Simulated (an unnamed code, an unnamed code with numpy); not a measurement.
# Strain and the band edges of SnO2, part 2 of 2

Aim: how do the band edges of SnO2 move and split under small strains? The cell was relaxed beforehand at this level; its volume lies 0.5 % over that of the starting entry.

unnamed code; DFT PBEsol, scalar-relativistic, plane waves, PAW; PAW set soft_1.

So far. Step 5 (Strained cell: uniform, -0.5 %): The pressure is 2.38 GPa.

## Step 9: Strained cell: along z, -0.5 %

The opposite sign, so that central differences cancel the even orders.

The cell differs from the one that the last finished run ended in (a 5.877 → 5.832 Å, b 5.877 → 5.832 Å, c 5.877 → 5.832 Å, α 140.1 → 139.8°, β 140.1 → 139.8°, γ 57.7 → 58.2°).

input.yaml reads:

```yaml
crystal:
  lattice:
    - [-2.0056318197, 2.0056318197, 5.0963124272]
    - [2.0056318197, -2.0056318197, 5.0963124272]
    - [2.0056318197, 2.0056318197, -5.0963124272]
  atoms:
    - { symbol: Sn, position: [0.75, 0.25, 0.5] }
    - { symbol: Sn, position: [0.0, 0.0, 0.0] }
    - { symbol: O, position: [0.7970657986, 0.7970657986, 0.0] }
    - { symbol: O, position: [0.9529342014, 0.4529342014, 0.5] }
    - { symbol: O, position: [0.2029342014, 0.2029342014, 0.0] }
    - { symbol: O, position: [0.5470657986, 0.0470657986, 0.5] }
kpoints:
  mp_grid: { grid: [6, 6, 6] }
hamiltonian:
  xc: pbesol
  pseudopotentials: { kind: paw, paw: { folder: soft_1 }, xc_functional: pbe }
scf:
  occupations: { method: gaussian, width: 0.01 }
  n_extra_bands: 8
output:
  forces: true
  stress: true
  eigenvalues: true
  eigenstates:
    kpoints:
      - [0.0, 0.0, 0.0]
      - [0.386576608, 0.280019696, 0.166701848]
      - [-0.166701848, -0.166701848, -0.280019696]
      - [-0.166701848, -0.166701848, -0.386576608]
      - [0.280019696, 0.386576608, 0.166701848]
  write_potential: true
  volumetric_format: npy
basis:
  ecutwfc: 600.0
relax:
  adjacent_minimum: "off"
  f_tol: 0.002
  max_steps: 30
```

On the command line:

```console
> dft run input.yaml --threads 4 --pin off --max-ram 16384MiB --backend cpu --events-out ev --progress --plain --runs-dir out
```

Numbers of over 12 decimals in the logs are rounded to 6 here.

The program printed:

```text
[...]
Crystal: 6 atoms, lattice volume = 82.001 Å³
Basis set: ecut = 600 eV, 2721 PW (Γ), exchange–correlation on 96×96×96 points (8 copies of the dense FFT grid, shifted against one another)
Bands: 34, of which v1, the nominal top of the filled ones, is band 26 counted from 1 (25 counted from 0)
Symmetry: 16 space group operations
[...]
F+E_penalty+E_count = -14142.80697855 eV   max|allowed force component| = 1.970e-4 eV/Å
  atoms:
    - { symbol: Sn, position: [0.750000, 0.250000, 0.500000] }
    - { symbol: Sn, position: [0, 0, 0] }
    - { symbol: O, position: [0.796480, 0.796480, 0] }
    - { symbol: O, position: [0.953520, 0.453520, 0.500000] }
    - { symbol: O, position: [0.203520, 0.203520, 0] }
    - { symbol: O, position: [0.546480, 0.046480, 0.500000] }
[key lines of the parts left out:]
SCF converged after 3 iterations
Free energy (F): -14142.806979 eV
Fermi energy:    7.688664 eV
P = ⅓ Tr σ = 0.7135 GPa (7.135 kbar)
```

The job ended after 9.8 s (4 threads of Arm Neoverse V1, shared host; peak memory 0.53 GiB; 37 s of CPU time).

From the run's Fermi level; bands 1 to 26 are filled. Levels at the listed points:

```tsv
k1	k2	k3	band 24 (eV)	band 25 (eV)	band 26 (eV)	band 27 (eV)	band 28 (eV)	band 29 (eV)
0	0	0	-1.452	-1.177	-1.177	0.8002	4.74	8.483
0.3866	0.28	0.1667	-1.359	-0.8673	-0.7853	6.006	6.394	7.035
-0.1667	-0.1667	-0.28	-1.359	-0.8673	-0.7853	6.006	6.394	7.035
-0.1667	-0.1667	-0.3866	-1.359	-0.8673	-0.7853	6.006	6.394	7.035
0.28	0.3866	0.1667	-1.359	-0.8673	-0.7853	6.006	6.394	7.035
```

## Step 10: Deformation potentials

Levels of different cells share no zero. Differences between bands need none; single edges are taken against the potential at the nuclei.

This step: DFT PBEsol, scalar-relativistic, plane waves, PAW; PAW set soft_1 (unnamed code with numpy post-processing).

Numbers from this step:

```
modulus for uniform scaling (Voigt)     : 152.9 GPa
conduction volume potential             : -7.014 eV, from the electrostatic potential at the nuclei
valence volume potential                : 1.424 eV, from the electrostatic potential at the nuclei
longitudinal constants                  : 291.1, 291.1, 198.5 GPa, along x, y and z of the run's Cartesian frame, ions relaxed
effective acoustic potentials           : 7.64, 1.49 eV, electrons and holes, as the scattering model takes them: the volume part, with a shear part where a uniaxial potential or b and d were obtained; below cubic symmetry the r.m.s. over the strain directions that were run, each counted once
bulk modulus                            : 151 GPa
volume deformation potential of the gap : -8.438 eV, dE_gap/dlnV
pressure coefficient of the gap         : 56.5 meV/GPa
```

Central differences at +-0.005; hydro per unit volume strain; mean over a degenerate set; potential at the nuclei: smooth potential under a Gaussian of 0.2 Å, mean over atoms; neither reference gives absolute potentials. Deformation, by row:

```tsv
strain	band	point	kx (Å⁻¹)	ky (Å⁻¹)	kz (Å⁻¹)	dE/d(strain), from the electrostatic potential at the nuclei (eV)	the same from the deepest semicore band (eV)	lowest branch less the mean (eV)	highest branch less the mean (eV)
hydro	conduction	Γ	0	0	0	-7.014	-	-	-
hydro	valence	(0.17,0.17,0.28)	0.7	-0.7	-0.204	1.424	-	-	-
xx	conduction	Γ	0	0	0	-6.059	-	-	-
xx	valence	(0.17,0.17,0.28)	0.7	-0.7	-0.204	2.112	-	-	-
zz	conduction	Γ	0	0	0	-8.938	-	-	-
zz	valence	(0.17,0.17,0.28)	0.7	-0.7	-0.204	0.044	-	-	-
```

One per cent more volume, by uniform scaling, moves the gap of 1.54 eV by -84 meV.

## Step 11: Summary of results

```
modulus for uniform scaling (Voigt)     : 152.9 GPa
conduction volume potential             : -7.014 eV, from the electrostatic potential at the nuclei
valence volume potential                : 1.424 eV, from the electrostatic potential at the nuclei
longitudinal constants                  : 291.1, 291.1, 198.5 GPa, along x, y and z of the run's Cartesian frame, ions relaxed
effective acoustic potentials           : 7.64, 1.49 eV, electrons and holes, as the scattering model takes them: the volume part, with a shear part where a uniaxial potential or b and d were obtained; below cubic symmetry the r.m.s. over the strain directions that were run, each counted once
bulk modulus                            : 151 GPa
volume deformation potential of the gap : -8.438 eV, dE_gap/dlnV
pressure coefficient of the gap         : 56.5 meV/GPa
```

The gap changes by -8.44 eV per unit of uniform volume strain, and by 56 meV per GPa of hydrostatic pressure. Uniform shrinking of the cell opens the gap. Differences between bands need no reference. Shifts of a single edge depend on the reference, and the one used here is not absolute. Spin–orbit coupling is left out, which can shift and split bands of the heavier elements. A valley off the symmetry points is so flat that its masses mean little at room temperature. The PAW files were made for PBE, whichever functional acts on the valence electrons.

[Launcher and loader lines and one remark on files are left out of these logs.]

[Logs are printed without paths, hosts, clocks, repeated set-up lines and the standing remarks that a program may print on its own settings, such as how far it seeks lower states.]

[Hosts, paths, dates, database ids (printed as entryN), source tags and the programs' standing remarks are cut or masked in the printed files.]
